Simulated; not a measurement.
# Phonons of SnS (Pnma) against volume, part 3 of 3

Aim: how do the optical modes of SnS (Pnma) move with volume?

DFT PBEsol+D3(BJ), scalar-relativistic, plane waves, PAW; PAW set soft_1.

So far, mean high-frequency dielectric constant: step 5 (zone-centre response at rest) 23.1; step 7 (occupations Gaussian, smearing width 0.02 eV, volume ratio 0.96) 28.2; step 9 (volume ratio 1.06) 18.1.

In doubt: the program warns that the response may not be converged on this k-mesh (in some of the runs), which bears on the force constants and all frequencies.

**10. The series together**

The members are set side by side, also those not shown above.

Each row is one cell with its response, relaxed at fixed volume as far as symmetry leaves anything free; energies are extrapolated to zero smearing, and E0 is that at rest; the axis is the Cartesian z axis of the cell; members with a gap under 0.05 eV are left out; shape and atoms are relaxed in each cell where symmetry leaves them free. State of the crystal along the series:

```
volume ratio  V (Å³/atom)  pressure (GPa)  E - E0 (meV/atom)  first cell vector (Å)  third cell vector (Å)  gap on mesh (eV)  ε∞ along the axis  ε∞ across the axis, mean  ε0 along the axis  ε0 across the axis, mean  largest Born charge in size, a third of the trace (e)  top mode with the field, highest of q along x, y and z (cm⁻¹)
        0.96        21.27           2.239              5.914                  10.77                  4.024             0.171              25.07                     29.82              63.51                     87.58                                                  4.649                                                          284.3
        0.98        21.71           1.043              1.408                  10.84                  4.067            0.3165              22.82                     26.76              56.03                      75.4                                                  4.467                                                          281.4
        0.99        21.94          0.5036             0.3436                  10.87                   4.09            0.3879              21.86                     25.35              52.82                     70.36                                                  4.382                                                          280.1
           1        22.16       -0.003057                  0                   10.9                  4.112            0.4507              21.01                     24.09              50.07                     66.05                                                  4.303                                                            279
        1.02         22.6         -0.9024              1.278                  10.97                  4.158            0.5625              19.48                     21.87              45.04                     58.39                                                  4.149                                                            277
        1.04        23.04          -1.676              4.872                  11.03                  4.204            0.6692              18.15                     20.09              40.85                     52.32                                                  4.008                                                          275.4
        1.06        23.49          -2.334              10.44                   11.1                  4.251            0.7722              16.99                     18.63              37.28                     47.16                                                  3.871                                                          274.2
```

Without the LO-TO term; each mode is tracked from rest by its pattern, and modes that stay within 0.3 cm⁻¹ of each other stand once; the 10 lowest of 21 levels; members with a gap under 0.05 eV are left out; shape and atoms are relaxed in each cell where symmetry leaves them free. Optical modes along the series:

```
V (Å³/atom)  mode 4 Ag (cm⁻¹)  mode 5 Au (cm⁻¹)  mode 6 B3g (cm⁻¹)  mode 7 B3u (cm⁻¹)  mode 8 to B2g (cm⁻¹)  mode 9 to B1g (cm⁻¹)  mode 10 B2g (cm⁻¹)  mode 11 to Ag (cm⁻¹)  mode 12 to B1u (cm⁻¹)  mode 13 B2u (cm⁻¹)
      21.27             34.08             50.12               60.1              58.41                 62.95                 73.97               96.01                 107.8                  104.5               117.8
      21.71             36.13             51.19              57.48              59.98                 66.76                 72.06               89.96                   104                  102.7               123.3
      21.94              36.9              51.7              56.21              60.73                 68.34                 71.18               87.09                 102.2                  101.8               125.9
      22.16             37.47             52.17              54.95              61.43                 69.59                 70.34               84.39                 100.5                  100.9                 128
       22.6             38.29             53.13               52.6              62.85                 70.89                 68.89               80.02                 97.28                     99               132.6
      23.04             38.64             53.99              50.33              64.15                 68.75                 67.62               78.62                 94.41                  97.03               136.6
      23.49             38.64             54.78              48.16               65.4                 64.13                 66.54                79.4                 91.84                  95.07               140.2
```

From cubic fits (parabolas where under five rows exist) of ln ω and P against ln V through the rows within about 4 % of rest: γ = −d ln ω / d ln V and dω/dP = γ ω / B. Slopes at rest:

```
          mode  fitted frequency at rest (cm⁻¹)  Grüneisen parameter γ  dω/dP (cm⁻¹/GPa)
     mode 4 Ag                             37.5                  -1.41             -1.09
     mode 5 Au                             52.2                  -0.93                -1
    mode 6 B3g                               55                   2.22              2.51
    mode 7 B3u                             61.4                  -1.17             -1.47
 mode 8 to B2g                             69.7                  -1.64             -2.35
 mode 9 to B1g                             70.4                   1.13              1.63
   mode 10 B2g                             84.3                   3.08              5.34
 mode 11 to Ag                            100.5                   1.66              3.44
mode 12 to B1u                            100.9                   0.92              1.91
   mode 13 B2u                            128.2                  -1.79             -4.72
   mode 14 B3g                            159.8                   0.03              0.11
   mode 15 B1u                            164.1                     -1             -3.39
   mode 16 B3u                              182                   0.49              1.82
```

**11. Outcome**

| Quantity | Value |
| --- | --- |
| members | 7 |
| highest optical mode at the zone centre (no LO-TO term), at rest | 279.0 cm⁻¹ |
| bulk modulus at rest | 48.6 GPa |
| mode 13 B2u, γ | -1.79 |
| mode 14 B3g, γ | 0.03 |
| mode 15 B1u, γ | -1.00 |
| mode 16 B3u, γ | 0.49 |

The series spans -2.3 to 2.2 GPa, and the slope at rest gives a bulk modulus of 49 GPa. Among the modes in the table of slopes γ runs from -1.79 (mode 13 B2u) to 3.08 (mode 10 B2g). A negative γ means that the mode softens under pressure. ε∞ along z is 21.01 at rest, with d ln ε∞ / d ln V = -3.93. One k mesh and one cutoff serve the ground states and modes of all volumes; the field response picks its own mesh. At volume ratio 0.9, 0.92 and 0.94 the gap on the mesh is under 0.05 eV, where mesh and smearing no longer suit, so these members are left out. With the field response the log warns that the k mesh is coarse for the force constants too, so the frequencies are to be taken as unconverged. These are harmonic frequencies at zero temperature: anharmonic shifts, linewidths and thermal expansion are left out. Spin-orbit coupling is left out, which can matter for the heavy elements here. In at least one run the field response is not settled by the k meshes in reach, so its dielectric tensor, Born charges and longitudinal modes are rough. In the phonons the program holds the C6 weights of the dispersion term fixed, leaving out their change with coordination. The PAW files were made for PBE; the program adapts parts of them to the functional of the run, but their partial waves stay those of PBE, an approximation that was not tested in this session. Only the zone centre was solved, so an instability at another wavevector cannot show here.

Wall times in the study that this comes from, which may hold more runs than are used here (PBEsol+D3(BJ), SnS, 8 atoms, cutoff 420 eV), all on 4 threads of AMD EPYC 9R45 (Zen 5), shared host:

| run | k-mesh | runs | wall time |
| --- | --- | --- | --- |
| cell relaxation | 2×6×6 | 1 | 13 s |
| cell relaxation | 4×8×8 | 8 | 14 to 29 s each |
| DFPT phonons | 4×8×8 | 7 | 2.5 to 2.8 min each |

[Logs are printed without paths, hosts, clocks, repeated set-up lines and the standing remarks that a program may print on its own settings, such as how far it seeks lower states.]

[Hosts, paths, dates, database ids (printed as entryN), source tags and the programs' standing remarks are cut or masked in the printed files.]
